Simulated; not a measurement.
SnS2 (layers cut from the bulk crystal), computed twice by G0W0.

The cell holds 6 atoms: 4 S and 2 Sn. Cell: a = 3.667 Å, b = 3.667 Å, c = 40.800 Å, α = 90.0°, β = 90.0°, γ = 120.0°. It derives from SnS2. Regions: layer 1, 3 atoms (2 S and 1 Sn); layer 2, 3 atoms (2 S and 1 Sn). Vacuum lies along c.

```xyz
6
Lattice="3.6675 0.0000 0.0000 -1.8337 3.1761 0.0000 0.0000 0.0000 40.8000" Properties=species:S:1:pos:R:3
S     0.0000    0.0000   15.9970
Sn    0.0000    2.1174   17.4793
S     1.8337    1.0587   18.9591
S     0.0000    0.0000   21.8419
Sn    1.8337    1.0587   23.3221
S     0.0000    2.1174   24.8030
```

The structure was relaxed with PBE-D3(BJ). The runs that relaxed it are not among those shown.

The first (start PBE, 6×6×1 mesh, 565 empty bands, screening to 65 eV, PAW set soft_1 files; 4 threads of Arm Neoverse V1, shared host) gave, on its mesh: starting gap 1.45 eV, G0W0 gap 2.45 eV, mean of 1 + 4πα/V (set by the cell height) 2.51, 10 min.

Question: The second changes empty bands from 565 to 233 and screening cutoff (eV) from 65.0 to 36. What does it give?

It gave: starting gap 1.45 eV, G0W0 gap 2.46 eV, mean of 1 + 4πα/V (set by the cell height) 2.53, 2 min. The G0W0 gap moves by +0.01 eV, +0.00 eV from the start and +0.01 eV from the correction. Σc changes by +0.28 eV at the valence top and +0.29 eV at the conduction bottom, and Σx − Vxc between them by +0.0001 eV.

Limits: not at the basis limit; coarse mesh for a sheet; no spin-orbit coupling.

[Paths, hosts, dates, memory and timing lines, banners, echoed tables and standing remarks are left out of the program output.]

[Logs are printed without paths, hosts, clocks, repeated set-up lines and the standing remarks that a program may print on its own settings, such as how far it seeks lower states.]

[Runs of the session that timed out or met a known fault of the program may be left out.]

[Cells called generated may have been cut or substituted from an entry of the Crystallography Open Database or the Materials Project.]

[Hosts, paths, dates, database ids (printed as entryN), source tags and the programs' standing remarks are cut or masked in the printed files.]
